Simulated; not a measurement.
# SrO (Fm-3m):Bi_Sr, thermodynamic levels from a 54-atom cell

Wanted: the transition levels of a substitutional impurity in SrO (Fm-3m), from a cell of 54 host atoms with 1 Sr taken out and 1 Bi put in.

Program: an electronic-structure code. Level of theory: place-levels on r2SCAN runs: charge-transition levels and formation energies with image-charge correction and potential alignment at the atomic sites; PAW set soft_1. Results are calculated unless marked as measured.

## (1) The starting structure

The cell holds 54 atoms: 26 Sr, 27 O and 1 Bi. Cell: a = 10.947 Å, b = 10.947 Å, c = 10.947 Å, α = 60.0°, β = 60.0°, γ = 60.0°. It derives from SrO (space group Fm-3m). Nearest the centre at fractional (0.500, 0.500, 0.500): Bi27 at 0.00 Å, O30 at 2.58 Å, O36 at 2.58 Å, O52 at 2.58 Å, O48 at 2.58 Å, O46 at 2.58 Å, O34 at 2.58 Å, Sr11 at 3.65 Å.

Structure file:

```xyz
54
Lattice="0.0000 7.7404 7.7404 7.7404 0.0000 7.7404 7.7404 7.7404 0.0000" Properties=species:S:1:pos:R:3 pbc="T T T"
Sr    2.5801    2.5801    2.5801
O     0.0000    0.0000    0.0000
Sr    5.1603    5.1603    2.5801
O     2.5801    2.5801    0.0000
Sr    7.7404    7.7404    2.5801
O     5.1603    5.1603    0.0000
Sr    5.1603    2.5801    5.1603
O     2.5801    0.0000    2.5801
Sr    7.7404    5.1603    5.1603
O     5.1603    2.5801    2.5801
Sr   10.3205    7.7404    5.1603
O     7.7404    5.1603    2.5801
Sr    7.7404    2.5801    7.7404
O     5.1603    0.0000    5.1603
Sr   10.3205    5.1603    7.7404
O     7.7404    2.5801    5.1603
Sr   12.9007    7.7404    7.7404
O    10.3205    5.1603    5.1603
Sr    2.5801    5.1603    5.1603
O     0.0000    2.5801    2.5801
Sr    5.1603    7.7404    5.1603
O     2.5801    5.1603    2.5801
Sr    7.7404   10.3205    5.1603
O     5.1603    7.7404    2.5801
Sr    5.1603    5.1603    7.7404
O     2.5801    2.5801    5.1603
Bi    7.7404    7.7404    7.7404
O     5.1603    5.1603    5.1603
Sr   10.3205   10.3205    7.7404
O     7.7404    7.7404    5.1603
Sr    7.7404    5.1603   10.3205
O     5.1603    2.5801    7.7404
Sr   10.3205    7.7404   10.3205
O     7.7404    5.1603    7.7404
Sr   12.9007   10.3205   10.3205
O    10.3205    7.7404    7.7404
Sr    2.5801    7.7404    7.7404
O     0.0000    5.1603    5.1603
Sr    5.1603   10.3205    7.7404
O     2.5801    7.7404    5.1603
Sr    7.7404   12.9007    7.7404
O     5.1603   10.3205    5.1603
Sr    5.1603    7.7404   10.3205
O     2.5801    5.1603    7.7404
Sr    7.7404   10.3205   10.3205
O     5.1603    7.7404    7.7404
Sr   10.3205   12.9007   10.3205
O     7.7404   10.3205    7.7404
Sr    7.7404    7.7404   12.9007
O     5.1603    5.1603   10.3205
Sr   10.3205   10.3205   12.9007
O     7.7404    7.7404   10.3205
Sr   12.9007   12.9007   12.9007
O    10.3205   10.3205   10.3205
```

The host's dielectric constants go in as inputs: 3.86 for the electrons alone, 21.43 with the ions, computed on the host (DFPT, PBEsol, on the r2SCAN cell), and a cell off the functional's own equilibrium shifts the ionic part.

The cell's shortest repeat is 10.9 Å.

## (2) What was run first

A transition level is the Fermi level at which two charge states cost the same, so each charge needs its own total energy, at its own relaxed structure.

Random displacements of about 0.05 Å break the site symmetry at the start, so that the relaxation can reach a distorted minimum if there is one. Forces are taken at one point at (¼, ¼, ¼). The cell holds 1 electron more than the neutral one, with a uniform background that keeps it neutral on the whole.

The sampling was tested on the host first: at the k-points planned (1x1x1 shifted 0.25 0.25 0.25) its energy lies 0.003 eV an atom from the dense-mesh value, under the bound of 0.02 eV set for this test; that bounds the host's error, not the defect's.

One of the inputs; charge, spin and start change from state to state.

Input file qm1.relax/input.yaml:

```yaml
crystal:
  lattice:
    - [0.0, 2.58013597, 2.58013597]
    - [2.58013597, 0.0, 2.58013597]
    - [2.58013597, 2.58013597, 0.0]
  atoms:
    - { symbol: Sr, position: [0.5, 0.5, 0.5] }
    - { symbol: O, position: [0.0, 0.0, 0.0] }
  supercell: [3, 3, 3]
  defects: [{ substitution: { at: 26, symbol: Bi } }]
total_charge: -1
basis:
  ecutwfc: 500
  xc_grid: 2
hamiltonian:
  xc: r2scan
  pseudopotentials: { kind: paw, paw: { folder: soft_1 } }
kpoints:
  mp_grid: { grid: [1, 1, 1], shift: [0.25, 0.25, 0.25] }
scf:
  occupations: { method: fixed }
  max_iter: 100
output:
  forces: true
  charged_corrections: { epsilon: 3.86, static_epsilon: 21.43 }
relax:
  f_tol: 0.02
  max_steps: 80
  random_displacement: { amplitude: 0.05, seed: 6955 }
checkpoint:
  write: "../qm1.relax.run"
  compress: false
  write_wavefunctions: true
  write_every: 100000
```

The run is started by

```sh
$ dft run input.yaml --threads 4 --pin off --max-ram 15073MiB --backend cpu --events-out ev --progress --plain --runs-dir out
```

Defect states can disperse in a cell of this size, so the energy is taken again at a 2×2×2 shifted mesh, on the relaxed structure.

The run of this state that the levels use, under r2SCAN:

Input file qm1.point/input.yaml:

```yaml
crystal:
  checkpoint: "../qm1.relax.run"
  host: checkpoint
total_charge: -1
basis:
  ecutwfc: 500
  xc_grid: 2
hamiltonian:
  xc: r2scan
  pseudopotentials: { kind: paw, paw: { folder: soft_1 } }
kpoints:
  mp_grid: { grid: [2, 2, 2], shift: [0.5, 0.5, 0.5] }
scf:
  occupations: { method: fermi_dirac, width: 0.01 }
  max_iter: 100
output:
  forces: true
  eigenvalues: true
  charged_corrections:
    epsilon: 3.86
    static_epsilon: 21.43
    defect_position: [0.5, 0.5, 0.5]
  eigenstates: { localisation: true }
  populations: true
  band_densities: [{ bands: [v1, v1] }, { bands: [c1, c1] }]
  write_density: true
  write_potential: true
  volumetric_format: npy
checkpoint:
  read: "../qm1.relax.run"
  write: "../qm1.point.run"
  compress: false
  write_wavefunctions: false
  write_every: 100000
```

Relaxations under r2SCAN at one point at (¼, ¼, ¼); times on 4 threads of Intel Xeon Platinum 8259CL at 2.50GHz (Skylake/Cascade Lake), shared host:

| charge | moment (μB) | occupations | outcome | steps | largest displacement against the far atoms (Å) | time |
| --- | --- | --- | --- | --- | --- | --- |
| −1 | 0 | fixed | converged | 14 | 0.53 | 6.1 min |
| 0 | 1 | fixed | converged | 10 | 0.34 | 9.8 min |
| +1 | 0 | fixed | converged | 5 | 0.12 | 2.6 min |

Single points under r2SCAN at a 2×2×2 shifted mesh; times on 4 threads of Intel Xeon Platinum 8259CL at 2.50GHz (Skylake/Cascade Lake), shared host:

| charge | moment (μB) | occupations | outcome | time |
| --- | --- | --- | --- | --- |
| −1 | 0 | fermi-dirac | converged | 2.5 min |
| 0 | 1 | fermi-dirac | converged | 5.2 min |
| +1 | 0 | fermi-dirac | converged | 2.3 min |

Distances (Å) from Bi27 to the nearest atoms after relaxation with r2SCAN:

| charge | moment (μB) | 1. | 2. | 3. | 4. | 5. | 6. |
| --- | --- | --- | --- | --- | --- | --- | --- |
| −1 | 0 | O 2.38 | O 2.40 | O 2.83 | O 2.88 | O 3.10 | O 3.14 |
| 0 | 1 | O 2.51 | O 2.51 | O 2.52 | O 2.52 | O 2.91 | O 2.92 |
| +1 | 0 | O 2.46 | O 2.47 | O 2.47 | O 2.48 | O 2.48 | O 2.50 |

## (3) Levels against the band edges, r2SCAN

A charged cell interacts with its images and the background, and its potential has another zero than the host's. place-levels removes the first by a point-charge model, screened by the static dielectric constant since the ions have relaxed around the charge, and the second by comparing potentials at atoms far from the defect.

The host is a run of the defect-free crystal in the same cutoffs, grids and k-points, so that basis and sampling errors cancel in part in the differences. Its band edges come from a run of the primitive cell that searches the zone for them. Chemical potentials are energies per atom of Sr (fcc) and Bi (A7 rhombohedral), run with the same functional and cutoff.

Input file levels.point.yaml:

```yaml
host:
  run: host.point.run
  levels_from: { run: edges.point.run }
states: [qm1.point.run, q0_M1.point.run, qp1.point.run]
geometry_from:
  qm1.point.run: qm1.relax.run
  q0_M1.point.run: q0_M1.relax.run
  qp1.point.run: qp1.relax.run
chemical_potentials:
  Sr:
    energy: -3555.131429
    dataset: "<sha256 of the dataset>"
  Bi:
    energy: -12413.333252
    dataset: "<sha256 of the dataset>"
epsilon: 3.86
static_epsilon: 21.43
vertical:
  - { from: qm1.point.run, to: qm1.point_neutral.run }
  - { from: qp1.point.run, to: qp1.point_neutral.run }
```

The run is started by

```sh
$ dft place-levels levels.point.yaml -- --threads 4 --pin off --max-ram 15073MiB
```

Numbers of over 12 decimals in the logs are rounded to 6 here.

Log:

```text
[... repeated set-up lines and file paths are left out, and long positions are rounded to six places ...]
(+1/0) 3.400 eV above the valence edge, 0.399 eV under the conduction edge; not on the lower envelope
(0/-1) 3.348 eV above the valence edge, 0.451 eV under the conduction edge; not on the lower envelope
(+1/-1) 3.374 eV above the valence edge, 0.425 eV under the conduction edge: charges between them are lowest nowhere
formation energy of charge +1: +2.105 eV with the Fermi level at the valence edge
formation energy of charge 0: +5.504 eV with the Fermi level at the valence edge
formation energy of charge -1: +8.852 eV with the Fermi level at the valence edge
vertical -1 to 0: no energy, since no alignment is typed
  the change from vertical[0].from (qm1.point.run) to vertical[0].to (qm1.point_neutral.run): by its potential at epsilon 3.86 it stands at 0.506 0.497 0.552, with an rms radius of about 2.5 Å (1.4 1.4 1.4 Å across the planes of the cell's vectors); [...]
vertical +1 to 0: no energy, since no alignment is typed
  the change from vertical[1].from (qp1.point.run) to vertical[1].to (qp1.point_neutral.run): by its potential at epsilon 3.86 it stands at 0.998 0.999 0.999, with an rms radius of about 6.1 Å (3.5 3.5 3.5 Å across the planes of the cell's vectors); [...]
  edges by r2scan of host.levels_from (edges.point.run), its mesh sampled to repeats of 32.84 Å (the valence edge +0.086 eV and the conduction edge -0.223 eV from those of the host's own run), gap 3.799 eV; the host is sampled to repeats of 21.89 Å
  the defect's cells are sampled to repeats of 21.89 Å, like sampling
  charge +1: -120294.5602 eV with its correction of +0.236 eV, at epsilon 21.43, aligned at sites: +0.1364 eV, mean over 21 atomic sites at or beyond 5.47 Å from the defect at [0.5000, 0.5000, 0.5000], with +0.000000 for the charge's moments and without [...]
  charge 0: +0.000 eV for its dipole among its images, +0.000 omitted
  charge -1: -120272.7806 eV with its correction of +0.001 eV, at epsilon 21.43, aligned at sites: +0.0985 eV, mean over 21 atomic sites at or beyond 5.47 Å from the defect at [0.5000, 0.5000, 0.5000], with -0.000000 for the charge's moments and without [...]
  of states[2] (qp1.point.run): it parts from the run at its places by a charge that spreads by about 3.5 Å along one vector (1.5 Å or more is wide), by its potential at epsilon 3.86, taken for that of held ions (one typed too small widens it), where the cell [...]
  of states[1] (q0_M1.point.run): its alignment with the host at atomic sites is doubtful: the cell is too small to show whether the defect's potential has decayed: take a larger one; stability_check_not_made
  of states[0] (qm1.point.run): its alignment with the host at atomic sites is doubtful: the cell is too small to show whether the defect's potential has decayed: take a larger one; [...]
  of vertical[0].to (qm1.point_neutral.run): stability_check_not_made
  of vertical[1].from (qp1.point.run): it parts from the run at its places by a charge that spreads by about 3.5 Å along one vector (1.5 Å or more is wide), by its potential at epsilon 3.86, taken for that of held ions (one typed too small widens it), where [...]
  vertical[1].to (qp1.point_neutral.run): levels filled in part (TS 0.005 eV): its energy is of no whole electron's
  of vertical[1].to (qp1.point_neutral.run): its moments are held at its close (magnetization.spin_locking), by a field of 0.097 eV a Bohr magneton, and its energy and levels are of the state that this holds: a run that lets them go can end lower; [...]
```

Run time: 0.57 s. Hardware: 4 threads of Intel Xeon Platinum 8259CL at 2.50GHz (Skylake/Cascade Lake), shared host.

Levels between the charges placed, in eV above the valence top:

|  | gap (eV) | (+1/0) | (0/−1) |
| --- | --- | --- | --- |
| r2SCAN | 3.80 | 3.40 | 3.35 |

Corrections by state:

| charge | moment (μB) | image terms and alignment (eV) | band filling (eV) | ε used | over the lowest of its charge, as the program ranks them, band filling apart (eV) |
| --- | --- | --- | --- | --- | --- |
| +1 | 0.0 | 0.236 | - | 21.43 | 0.000 |
| 0 | 1.0 | 0.000 | - | - | 0.000 |
| −1 | 0.0 | 0.001 | - | 21.43 | 0.000 |

The charged structures listed were also run neutral, and place-levels reads from each pair, by the potential or the spins, how wide the charge is by which they differ; that can be the carrier of either run.

| charge | rms radius (Å) | spread where it is widest against the cell (Å) | wide from (Å) | reading |
| --- | --- | --- | --- | --- |
| +1 | 6.1 | 3.53 | 1.55 | wide |
| −1 | 2.5 | 1.44 | 1.55 | narrow |

The neutral runs of these pairs need not share the spin of the lowest neutral state, and very wide values only mean spread over the cell.

From the program's caveats on the states, each cut to its opening words:

- charge +1: it parts from the run at its places by a charge that spreads by about 3.5 Å along one vector (1.5 Å or more is wide), by its potential at epsilon 3.86, taken [...]
- charge +1, 0 (1 μB), −1: its alignment with the host at atomic sites is doubtful: the cell is too small to show whether the defect's potential has decayed: take a larger one
- charge 0 (1 μB): flagged: stability check not made
- charge −1: the far atoms show a dipole or second moment of the defect's charge, for which the correction takes or leaves out 0.08 eV: further moments aren't read, and the [...]

Chemical potentials of the elements' reference phases, run alike. Formation energies (elemental references), with the Fermi level at the valence top and at the conduction bottom (gap 3.80 eV):

| charge | at valence top (eV) | at conduction bottom (eV) | correction included (eV) |
| --- | --- | --- | --- |
| +1 | 2.10 | 5.90 | 0.24 |
| 0 | 5.50 | 5.50 | 0.00 |
| −1 | 8.85 | 5.05 | 0.00 |

(Fermi level (eV), lowest formation energy (eV)): (0.00, 2.10), (0.35, 2.45), (0.69, 2.79), (1.04, 3.14), (1.38, 3.48), (1.73, 3.83), (2.07, 4.18), (2.42, 4.52), (2.76, 4.87), (3.11, 5.21), (3.45, 5.40), (3.80, 5.05)

## (4) The same at the relaxations' own k-points

The relaxations' own energies give the levels at their sampling, for comparison.

Input file levels.relax_mesh.yaml:

```yaml
host:
  run: host.relax.run
  levels_from: { run: edges.relax.run }
states: [qm1.relax.run, q0_M1.relax.run, qp1.relax.run]
chemical_potentials:
  Sr:
    energy: -3555.131429
    dataset: "<sha256 of the dataset>"
  Bi:
    energy: -12413.333252
    dataset: "<sha256 of the dataset>"
```

The run is started by

```sh
$ dft place-levels levels.relax_mesh.yaml -- --threads 4 --pin off --max-ram 15073MiB
```

Log:

```text
[...]
formation energy of charge +1: +2.058 eV with the Fermi level at the valence edge
formation energy of charge 0: +5.472 eV with the Fermi level at the valence edge
formation energy of charge -1: +8.808 eV with the Fermi level at the valence edge
  edges by r2scan of host.levels_from (edges.relax.run), its mesh sampled to repeats of 32.84 Å (the valence edge +0.075 eV and the conduction edge -0.477 eV from those of the host's own run), gap 3.799 eV; the host is sampled to repeats of 10.95 Å
[... the lines on each state left out ...]
```

Wall time 0.2 s (4 threads).

Levels between neighbouring charges, in eV above the valence top:

|  | gap (eV) | (+1/0) | (0/−1) |
| --- | --- | --- | --- |
| one point at (¼, ¼, ¼) | 3.80 | 3.41 | 3.34 |
| a 2×2×2 shifted mesh | 3.80 | 3.40 | 3.35 |

Going from one point at (¼, ¼, ¼) to a 2×2×2 shifted mesh moves the levels that carry no band-filling term by up to 0.02 eV and formation energies against the elements by up to 0.05 eV.

## (5) Outcome

| Property | Result |
| --- | --- |
| gap of the host | 3.80 eV (r2SCAN) |
| level (plus 1/0) | 3.40 eV above the valence top, not a change between lowest states |
| level (0/minus 1) | 3.35 eV above the valence top, not a change between lowest states |
| level (plus 1/minus 1) | 3.37 eV above the valence top |
| lowest of the charges placed, just above the valence top (0.02 eV) | +1 |
| lowest of the charges placed, just below the conduction bottom (0.02 eV) | −1 |
| lowest formation energy at mid-gap of the charges run, elemental references | 4.00 eV |

What this shows: Of the charges placed (−1, 0 and +1), the lowest changes at 3.37 eV (+1/−1) above the valence top, in a gap of 3.80 eV. (+1/−1) passes over charge 0, which lies 0.03 eV above the two there; a lower structure or spin state of it, if missed, would change that. Charges above +1 and below −1 were not placed, so these runs say nothing of levels that involve them. States placed: +1 at 0 μB; 0 at 1 μB; −1 at 0 μB. Other spin states or structures, where not listed, weren't placed. Bi is taken at its element; compounds, which aren't counted here, bound the chemical potentials and would shift these formation energies. Going from one point at (¼, ¼, ¼) to a 2×2×2 shifted mesh moves the levels that carry no band-filling term by up to 0.02 eV and formation energies against the elements by up to 0.05 eV. The program doubts the alignment of potentials for at least one state, a sign that the cell is small. What this leaves open: r2SCAN makes the gap too small and tends to spread out bound carriers; where a gas molecule sets a chemical potential or the host's formation energy, its binding is uncorrected; spin–orbit coupling, which can matter with heavy atoms, is left out.

[Logs are printed without paths, hosts, clocks, repeated set-up lines and the standing remarks that a program may print on its own settings, such as how far it seeks lower states.]

[Hosts, paths, dates, database ids (printed as entryN), source tags and the programs' standing remarks are cut or masked in the printed files.]

[Where a table of states has a column of steps, it counts the stored structures, which are thinned; the runs took as many ionic steps or more.]

[A defect's name tells the site on which it was built; relaxed atoms can leave that site.]

[For some hosts the program warned that the k-mesh of the response run may be too coarse for force constants and the static dielectric constant; such warnings are not shown here.]
